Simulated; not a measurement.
## NaCl (Fm-3m): V_Na-H, q = 0

How does the lattice of NaCl (Fm-3m) respond to V_Na-H at charge 0, and which states lie at the filling edge? The model is a cell of 24 host atoms with 1 Na taken out and 1 H put in.

Main program and level: unnamed code; plane-wave PAW DFT, PBEsol; relaxation and single points of a defect supercell.

## 1. The structure

The cell holds 24 atoms: 11 Na, 12 Cl and 1 H. Its edges and angles: a = 7.922 Å, b = 7.922 Å, c = 11.883 Å, α = 60.0°, β = 60.0°, γ = 60.0°. It derives from NaCl (space group Fm-3m). Nearest the centre at fractional (0.500, 0.500, 0.667): H24 at 1.30 Å, Cl6 at 2.80 Å, Cl16 at 2.80 Å, Cl10 at 2.80 Å, Cl22 at 2.80 Å, Cl18 at 2.80 Å, Cl12 at 2.80 Å, Na19 at 3.96 Å.

Known beforehand: the electronic dielectric constant, 2.56, and the static one, 6.02, from a response run on this crystal (DFPT, PBEsol) at that run's own cell.

The cell's shortest repeat is 7.9 Å.

## 2. Relaxing the atoms, PBEsol

Each atom starts 0.08 Å or so off its site in a random direction. Forces are taken on a 2×2×2 shifted mesh.

File q0.relax/input.yaml:

```yaml
crystal:
  lattice:
    - [0.0, 5.60192127, 5.60192127]
    - [5.60192127, 0.0, 5.60192127]
    - [8.4028819, 8.4028819, 0.0]
  atoms:
    - { symbol: Na, position: [0.0, 0.0, 0.0] }
    - { symbol: Cl, position: [0.25, 0.25, 0.16666667] }
    - { symbol: Na, position: [0.0, 0.0, 0.33333333] }
    - { symbol: Cl, position: [0.25, 0.25, 0.5] }
    - { symbol: Na, position: [0.0, 0.0, 0.66666667] }
    - { symbol: Cl, position: [0.25, 0.25, 0.83333333] }
    - { symbol: Na, position: [0.0, 0.5, 0.0] }
    - { symbol: Cl, position: [0.25, 0.75, 0.16666667] }
    - { symbol: Na, position: [0.0, 0.5, 0.33333333] }
    - { symbol: Cl, position: [0.25, 0.75, 0.5] }
    - { symbol: Na, position: [0.0, 0.5, 0.66666667] }
    - { symbol: Cl, position: [0.25, 0.75, 0.83333333] }
    - { symbol: Na, position: [0.5, 0.0, 0.0] }
    - { symbol: Cl, position: [0.75, 0.25, 0.16666667] }
    - { symbol: Na, position: [0.5, 0.0, 0.33333333] }
    - { symbol: Cl, position: [0.75, 0.25, 0.5] }
    - { symbol: Na, position: [0.5, 0.0, 0.66666667] }
    - { symbol: Cl, position: [0.75, 0.25, 0.83333333] }
    - { symbol: Na, position: [0.5, 0.5, 0.0] }
    - { symbol: Cl, position: [0.75, 0.75, 0.16666667] }
    - { symbol: Na, position: [0.5, 0.5, 0.33333333] }
    - { symbol: Cl, position: [0.75, 0.75, 0.5] }
    - { symbol: Cl, position: [0.75, 0.75, 0.83333333] }
    - { symbol: H, position: [0.615787, 0.384213, 0.589475] }
  host:
    repeats: [2, 2, 3]
    atoms:
      - { symbol: Na, position: [0.0, 0.0, 0.0] }
      - { symbol: Cl, position: [0.5, 0.5, 0.5] }
basis:
  ecutwfc: 420
  xc_grid: 2
hamiltonian:
  xc: pbesol
  pseudopotentials: { kind: paw, paw: { folder: soft_1 }, xc_functional: pbe }
kpoints:
  mp_grid: { grid: [2, 2, 2], shift: [0.5, 0.5, 0.5] }
scf:
  occupations: { method: fixed }
  max_iter: 100
output:
  forces: true
  charged_corrections:
    epsilon: 2.56
    static_epsilon: 6.02
    defect_position: [0.5, 0.5, 0.666667]
relax:
  f_tol: 0.03
  max_steps: 80
  random_displacement: { amplitude: 0.08, seed: 9814 }
checkpoint:
  write: "../q0.relax.run"
  compress: false
  write_wavefunctions: true
  write_every: 100000
```

The run is started by

```bash
> dft run input.yaml --threads 4 --pin off --max-ram 15073MiB --backend cpu --events-out ev --progress --plain --runs-dir out
```

Numbers of over 12 decimals in the logs are rounded to 6 here.

The program printed:

```text
[... repeated set-up lines and file paths are left out, and long positions are rounded to six places ...]
Engine: dft, aarch64-unknown-linux-gnu
Pseudopotentials: kind: paw
Pseudopotential: Na, paw, valence charge 9, recommended cutoff 420 eV (normal), soft_1/Na.paw
Pseudopotential: Cl, paw, valence charge 7, recommended cutoff 420 eV (normal), soft_1/Cl.paw
Pseudopotential: H, paw, valence charge 1, recommended cutoff 420 eV (normal), soft_1/H.paw
Functional definition: PBEsol
  exchange = pbesol_x
  correlation = pbesol_c
Crystal: 24 atoms, lattice volume = 527.390 Å³
Basis set: ecut = 420 eV, 10259 PW (Γ), exchange–correlation on 108×108×160 points (8 copies of the dense FFT grid, shifted against one another)
Bands: 116, of which v1, the nominal top of the filled ones, is band 92 counted from 1 (91 counted from 0)
Symmetry: 1 space group operations
k-points: 4 of 8 (time reversal used)
Non-local potential: Na, projectors of the file, l = 0: 3, l = 1: 2, l = 2: 1
Non-local potential: Cl, projectors of the file, l = 0: 2, l = 1: 2, l = 2: 1
Non-local potential: H, projectors of the file, l = 0: 2, l = 1: 1
PAW form: soft (Blöchl's): semilocal exchange-correlation on the pseudo side does not see the compensation charge
PAW frozen core: Na, regenerated for the run's functional, and the local potential with it (the file was generated under x = pbe(κ = 0.804, μ = 0.219515), c = pbe(β = 0.066725))
PAW frozen core: Cl, regenerated for the run's functional, and the local potential with it (the file was generated under x = pbe(κ = 0.804, μ = 0.219515), c = pbe(β = 0.066725))
PAW one-centre angular grid: Na, 110 points (default); XC on 64 Gauss nodes
PAW one-centre angular grid: Cl, 110 points (default); XC on 64 Gauss nodes
PAW one-centre angular grid: H, 110 points (default); XC on 64 Gauss nodes
Initial density: superposition of atomic densities (chi_scale 0.1, normalization cell, long waves kept (reshape's long-wave potential 0.28 eV rms))
Initial wavefunctions: pseudopotential atomic-orbital guess
Functional: x = pbesol(κ = 0.804, μ = 0.123457), c = pbesol(β = 0.046)
SCF iter   1: F=—  HF=-29032.606729 eV  |F-HF|=—  |Δ(HF+E_count)|=         —  Δρ=7.35e-2  dr2=2.84e1  ethr=3.10e-3  ⟨swp⟩=5.0  Hψ=1369  notcnv=0  defer=82
preconditioner: auto → Resta (q_TF=auto, 2.289 Å⁻¹)  ε∞=2.9  [insulator: Δε(μ)=3.839 eV  Ē_g=11.349 eV  n_scr=108 (ndim 8)  ℏωp=15.8 eV  f_vac=0.003  ε∞_Penn≈2.9]
SCF iter   2: F=—  HF=-29021.096798 eV  |F-HF|=—  |Δ(HF+E_count)|=    1.15e1  Δρ=2.39e-2  dr2=4.73e0  ethr=3.10e-3  ⟨swp⟩=3.0  Hψ=895  notcnv=0  defer=87
SCF iter   3: F=—  HF=-29019.122771 eV  |F-HF|=—  |Δ(HF+E_count)|=    1.97e0  Δρ=7.57e-3  dr2=5.46e-1  ethr=2.57e-3  ⟨swp⟩=3.0  Hψ=928  notcnv=0  defer=87
SCF iter   4: F=—  HF=-29018.921926 eV  |F-HF|=—  |Δ(HF+E_count)|=   2.01e-1  Δρ=1.55e-3  dr2=1.76e-2  ethr=2.97e-4  ⟨swp⟩=3.8  Hψ=662  notcnv=0  defer=88
SCF iter   5: F=—  HF=-29018.925366 eV  |F-HF|=—  |Δ(HF+E_count)|=   3.44e-3  Δρ=5.88e-4  dr2=1.85e-3  ethr=9.58e-6  ⟨swp⟩=4.0  Hψ=879  notcnv=0  defer=88
SCF iter   6: F=—  HF=-29018.926246 eV  |F-HF|=—  |Δ(HF+E_count)|=   8.80e-4  Δρ=1.20e-4  dr2=9.01e-5  ethr=1.01e-6  ⟨swp⟩=2.0  Hψ=706  notcnv=0  defer=88
SCF iter   7: F=-29018.926303 eV  HF=-29018.926304 eV  |F-HF|=8.80e-7  |Δ(HF+E_count)|=   5.77e-5  Δρ=3.69e-5  dr2=1.10e-5  ethr=1.22e-8  ⟨swp⟩=5.0  Hψ=1552  notcnv=0
SCF 1 converged in 7 iterations: F = -29018.926303 eV  dr2 = 1.10e-5
  greatest PAW one-centre occupation: 0.999 electrons in one spin orbital (limit 2), on the Na atom at site 2 (counted from 0), in its partial waves of l = 0
relax step   1: F+E_penalty+E_count = -29018.92630265 eV  Δ(F+E_penalty+E_count) = +0.000e0 eV  max|allowed force component| = 2.681e0 eV/Å  Δτ_max = 0.0000 Å  (7 SCF iters, dr2 threshold 2.25e-5 eV, accepted)
[... the SCF cycles and remarks between the steps are left out from here to the last step ...]
relax step   2: F+E_penalty+E_count = -29019.67716448 eV  Δ(F+E_penalty+E_count) = -7.509e-1 eV  max|allowed force component| = 1.648e0 eV/Å  Δτ_max = 0.1992 Å  (6 SCF iters, dr2 threshold 1.00e-4 eV, accepted)
relax step   3: F+E_penalty+E_count = -29019.80347953 eV  Δ(F+E_penalty+E_count) = -1.263e-1 eV  max|allowed force component| = 6.214e-1 eV/Å  Δτ_max = 0.1939 Å  (5 SCF iters, dr2 threshold 1.00e-4 eV, accepted)
relax step   4: F+E_penalty+E_count = -29019.82011167 eV  Δ(F+E_penalty+E_count) = -1.663e-2 eV  max|allowed force component| = 5.085e-1 eV/Å  Δτ_max = 0.1928 Å  (5 SCF iters, dr2 threshold 5.49e-5 eV, accepted)
relax step   5: F+E_penalty+E_count = -29019.84105014 eV  Δ(F+E_penalty+E_count) = -2.094e-2 eV  max|allowed force component| = 3.628e-1 eV/Å  Δτ_max = 0.1948 Å  (5 SCF iters, dr2 threshold 3.68e-5 eV, accepted)
relax step   6: F+E_penalty+E_count = -29019.87781293 eV  Δ(F+E_penalty+E_count) = -3.676e-2 eV  max|allowed force component| = 1.239e-1 eV/Å  Δτ_max = 0.1990 Å  (4 SCF iters, dr2 threshold 6.70e-5 eV, accepted)
relax step   7: F+E_penalty+E_count = -29019.92737383 eV  Δ(F+E_penalty+E_count) = -4.956e-2 eV  max|allowed force component| = 1.800e-1 eV/Å  Δτ_max = 0.1950 Å  (6 SCF iters, dr2 threshold 1.79e-6 eV, accepted)
relax step   8: F+E_penalty+E_count = -29019.97819628 eV  Δ(F+E_penalty+E_count) = -5.082e-2 eV  max|allowed force component| = 2.812e-1 eV/Å  Δτ_max = 0.1932 Å  (6 SCF iters, dr2 threshold 3.78e-6 eV, accepted)
relax step   9: F+E_penalty+E_count = -29020.01156552 eV  Δ(F+E_penalty+E_count) = -3.337e-2 eV  max|allowed force component| = 2.534e-1 eV/Å  Δτ_max = 0.1823 Å  (5 SCF iters, dr2 threshold 7.90e-5 eV, accepted)
relax step  10: F+E_penalty+E_count = -29020.02604207 eV  Δ(F+E_penalty+E_count) = -1.448e-2 eV  max|allowed force component| = 1.734e-1 eV/Å  Δτ_max = 0.1078 Å  (5 SCF iters, dr2 threshold 5.22e-5 eV, accepted)
relax step  11: F+E_penalty+E_count = -29020.02641705 eV  Δ(F+E_penalty+E_count) = -3.750e-4 eV  max|allowed force component| = 1.873e-1 eV/Å  Δτ_max = 0.0814 Å  (4 SCF iters, dr2 threshold 1.41e-5 eV, accepted)
relax step  12: F+E_penalty+E_count = -29020.03063138 eV  Δ(F+E_penalty+E_count) = -4.214e-3 eV  max|allowed force component| = 1.948e-2 eV/Å  Δτ_max = 0.0272 Å  (4 SCF iters, dr2 threshold 1.64e-5 eV, accepted)
iter 1 solved again at ethr=6.08e-10 eV; its pass at ethr=3.10e-3 eV (dr2=1.12e-6 eV) is discarded
SCF iter   1: F=—  HF=-29020.030697 eV  |F-HF|=—  |Δ(HF+E_count)|=         —  Δρ=1.47e-5  dr2=1.12e-6  ethr=6.08e-10  ⟨swp⟩=1.0  Hψ=1132  notcnv=0  defer=88
SCF iter   2: F=—  HF=-29020.030631 eV  |F-HF|=—  |Δ(HF+E_count)|=   6.60e-5  Δρ=8.30e-6  dr2=3.50e-7  ethr=6.08e-10  ⟨swp⟩=2.0  Hψ=755  notcnv=0  defer=88
SCF iter   3: F=-29020.030632 eV  HF=-29020.030632 eV  |F-HF|=8.74e-9  |Δ(HF+E_count)|=   2.76e-7  Δρ=1.59e-6  dr2=1.75e-8  ethr=5.43e-11  ⟨swp⟩=3.0  Hψ=1818  notcnv=0
SCF 13 converged in 3 iterations: F = -29020.030632 eV  dr2 = 1.75e-8
relax step  13: F+E_penalty+E_count = -29020.03063156 eV  Δ(F+E_penalty+E_count) = -1.857e-7 eV  max|allowed force component| = 1.962e-2 eV/Å  Δτ_max = 0.0000 Å  (3 SCF iters, accepted)
NSCF: frozen V_eff on 4 k-points
the band table was solved once a step of the walk had ended and its energy, with any forces and stress, was formed, with the checks that follow a solve (2802 applications of the Hamiltonian). They found nothing against the state; [...]
SCF converged after 3 iterations
Free energy (F): -29020.030632 eV
Harris-Foulkes:  -29020.030632 eV  (|F-HF|=8.74e-9)
Internal energy: -29020.030632 eV  (E = F + TS)
E sigma→0 (E₀):  -29020.030632 eV
Fermi energy:    1.030540 eV
--- Per-component energies (eV) ---
  E_band       = -2635.674567
  E_kinetic    = 3098.757273
  E_local      = -19130.702869  (includes V_loc(G=0)·N_el)
  E_nonlocal   = 3446.943288
  E_hartree    = 6496.720872
  E_xc         = -1692.845930
  E_vxc        = -1930.926292  (∫ρ·V_xc dr)
  E_paw        = -10819.022565  (= ΣΔE_a)
  E_vpaw       = -1113.189018  (= ΣTr[D̂ρ^β])
  E_aug_tail   = 0.000918  (compensation charges beyond the density's cutoff)
  E_ewald      = -10421.424436
  E_core_change = 1.542818  (= ΣΔE_core)
  E_smearing   = -0.000000  (= −TS)
  E_closure    = -0.000000  (closes the sum)
  Σ components = -29020.030632   (vs F -29020.030632, Δ=0.00e0)
--- Forces (eV/Å), atoms counted from 1 ---
  atom   1  Na    -0.00102454    -0.00452649     0.01761396
  atom   2  Cl     0.00388858     0.00222311     0.00298377
  atom   3  Na     0.01304177    -0.00028823     0.00227579
  atom   4  Cl    -0.00591268    -0.00825887    -0.00051610
  atom   5  Na    -0.00025522    -0.00437285    -0.00442910
  atom   6  Cl     0.00435267    -0.00024892    -0.01012181
  atom   7  Na    -0.01484090    -0.00380407     0.00073081
  atom   8  Cl     0.00141896     0.00479152    -0.00681622
  atom   9  Na    -0.00133492     0.00332206    -0.01247705
  atom  10  Cl    -0.00254847    -0.00260377     0.00588404
  atom  11  Na     0.00718824     0.01117263    -0.00333849
  atom  12  Cl     0.00014174     0.00217966    -0.00397710
  atom  13  Na    -0.00214135    -0.01441006     0.00260959
  atom  14  Cl     0.00389661    -0.00168042    -0.00326737
  atom  15  Na     0.00307250    -0.00032696    -0.00074759
  atom  16  Cl    -0.01961521    -0.00302946     0.01337238
  atom  17  Na     0.00548462     0.00493198     0.00037109
  atom  18  Cl     0.00451851     0.00303603    -0.00052499
  atom  19  Na    -0.00522799    -0.00247393     0.00404140
  atom  20  Cl     0.00078033     0.00107997    -0.00003970
  atom  21  Na    -0.00252106     0.00962169    -0.00044186
  atom  22  Cl    -0.00802560    -0.00376087     0.00007183
  atom  23  Cl    -0.00053731     0.00616421    -0.00481647
  atom  24  H      0.01628748     0.00127013     0.00152037
  max |Σ_I F_I| component: 8.68e-5 eV/Å
--- Band table (eV) ---
  k-point 0: bands = ["-47.8516", "-47.7709", "-47.7692", "-47.7543", [... 108 left out ...] "10.5554", "10.7479", "10.8331", "10.9022"]
  k-point 1: bands = ["-47.8516", "-47.7709", "-47.7692", "-47.7543", [... 108 left out ...] "10.6212", "10.6942", "10.7572", "10.8835"]
  [... further k-points left out ...]
--- Relaxed structure (13 steps of the walk, 13 accepted, 0 SCFs on fresh bases) ---
  F+E_penalty+E_count = -29020.03063156 eV   max|allowed force component| = 1.962e-2 eV/Å
  atoms:
    - { symbol: Na, position: [-0.002758, -0.004456, 0.005363] }
    - { symbol: Cl, position: [0.248424, 0.257485, 0.164186] }
    - { symbol: Na, position: [0.009867, 0.002514, 0.320894] }
    - { symbol: Cl, position: [0.252416, 0.254159, 0.495620] }
    - { symbol: Na, position: [0.010126, -0.005388, 0.671625] }
    - { symbol: Cl, position: [0.303729, 0.269097, 0.796931] }
    - { symbol: Na, position: [0.002634, 0.512952, -0.004268] }
    - { symbol: Cl, position: [0.263368, 0.761728, 0.153413] }
    - { symbol: Na, position: [0.008766, 0.514595, 0.327405] }
    - { symbol: Cl, position: [0.232142, 0.775249, 0.490901] }
    - { symbol: Na, position: [-0.002822, 0.513956, 0.654808] }
    - { symbol: Cl, position: [0.240351, 0.756150, 0.843724] }
    - { symbol: Na, position: [0.519993, 0.007135, -0.007243] }
    - { symbol: Cl, position: [0.756157, 0.260415, 0.162920] }
    - { symbol: Na, position: [0.499481, -0.001786, 0.334751] }
    - { symbol: Cl, position: [0.697858, 0.272178, 0.533511] }
    - { symbol: Na, position: [0.503229, -0.039545, 0.663609] }
    - { symbol: Cl, position: [0.773448, 0.245007, 0.836553] }
    - { symbol: Na, position: [0.507485, 0.501265, -0.008341] }
    - { symbol: Cl, position: [0.749876, 0.747048, 0.170848] }
    - { symbol: Na, position: [0.487128, 0.516732, 0.333696] }
    - { symbol: Cl, position: [0.767014, 0.765635, 0.481592] }
    - { symbol: Cl, position: [0.755377, 0.752608, 0.828914] }
    - { symbol: H, position: [0.503290, 0.291417, 0.663538] }
```

Run time: 2 min. Hardware: 4 threads of Arm Neoverse N1, shared host; peak memory 1.4 GiB; 7.9 min of CPU time.

Step by step:

| step | energy less that of the first step (eV) | largest force component (eV/Å) |
| --- | --- | --- |
| 1 | 0.0000 | 2.6805 |
| 2 | -0.7509 | 1.6482 |
| 3 | -0.8772 | 0.6214 |
| 4 | -0.8938 | 0.5085 |
| 5 | -0.9147 | 0.3628 |
| 6 | -0.9515 | 0.1239 |
| 7 | -1.0011 | 0.1800 |
| 8 | -1.0519 | 0.2812 |
| 9 | -1.0853 | 0.2534 |
| 10 | -1.0997 | 0.1734 |
| 11 | -1.1001 | 0.1873 |
| 12 | -1.1043 | 0.0195 |
| 13 | -1.1043 | 0.0196 |

The atoms that moved most (Å, from the sites as typed, ahead of the random displacement, the mean shift of all atoms taken out):

| atom | dx | dy | dz | length |
| --- | --- | --- | --- | --- |
| H24 | 0.095 | 0.002 | -1.153 | 1.157 |
| Cl6 | -0.206 | 0.005 | 0.405 | 0.454 |
| Cl16 | 0.399 | -0.001 | -0.171 | 0.434 |
| Na17 | -0.254 | 0.002 | -0.206 | 0.327 |
| Cl22 | -0.074 | -0.050 | 0.180 | 0.201 |
| Cl18 | -0.008 | 0.168 | 0.100 | 0.196 |
| Cl10 | 0.058 | -0.167 | 0.038 | 0.181 |
| Na13 | -0.028 | 0.061 | 0.149 | 0.163 |

The relaxed structure:

```xyz
24
Lattice="0.0000 5.6019 5.6019 5.6019 0.0000 5.6019 8.4029 8.4029 0.0000" Properties=species:S:1:pos:R:3 pbc="T T T"
Na    0.0201    0.0296   -0.0404
Cl    2.8220    2.7713    2.8341
Na    2.7105    2.7517    0.0694
Cl    5.5884    5.5786    2.8378
Na    5.6134    5.7003    0.0265
Cl    8.2040    8.3980    3.2089
Na    2.8377   -0.0211    2.8883
Cl    5.5563    2.7645    5.7425
Na    5.6339    2.8003    2.9318
Cl    8.4679    5.4254    5.6433
Na    8.3814    5.4865    2.8633
Cl   11.3256    8.4361    5.5823
Na   -0.0209    2.8521    2.9529
Cl    2.8278    5.6049    5.6948
Na    2.8029    5.6109    2.7881
Cl    6.0077    8.3924    5.4341
Na    5.3547    8.3953    2.5975
Cl    8.4020   11.3623    5.7053
Na    2.7380    2.7728    5.6509
Cl    5.6205    5.6364    8.3856
Na    5.6987    5.5329    5.6235
Cl    8.3358    8.3435    8.5858
Cl   11.1813   11.1968    8.4476
H     7.2081    8.3950    4.4519
```

The largest force component ends at 0.0196 eV/Å, within the tolerance of 0.03 eV/Å. The energy fell by 1.10 eV, counted from the randomly displaced start.

Neighbours of the ideal centre at the end:

| atom | distance (Å) |
| --- | --- |
| H24 | 1.658 |
| Cl16 | 2.401 |
| Cl6 | 2.401 |
| Cl12 | 2.923 |
| Cl18 | 2.961 |
| Cl10 | 2.978 |
| Cl22 | 2.985 |
| Na17 | 3.643 |

Neighbours of the added atoms: H24: Cl16 1.55, Cl6 1.59, Na17 2.62 Å.

Among the atoms that came to bonding distance: Cl6–H24 1.59 Å (from 3.09).

(Continued in part 2 of 2.)

[Logs are printed without paths, hosts, clocks, repeated set-up lines and the standing remarks that a program may print on its own settings, such as how far it seeks lower states.]

[Hosts, paths, dates, database ids (printed as entryN), source tags and the programs' standing remarks are cut or masked in the printed files.]

[A defect's name tells the site on which it was built; relaxed atoms can leave that site.]

[For some hosts the program warned that the k-mesh of the response run may be too coarse for force constants and the static dielectric constant; such warnings are not shown here.]
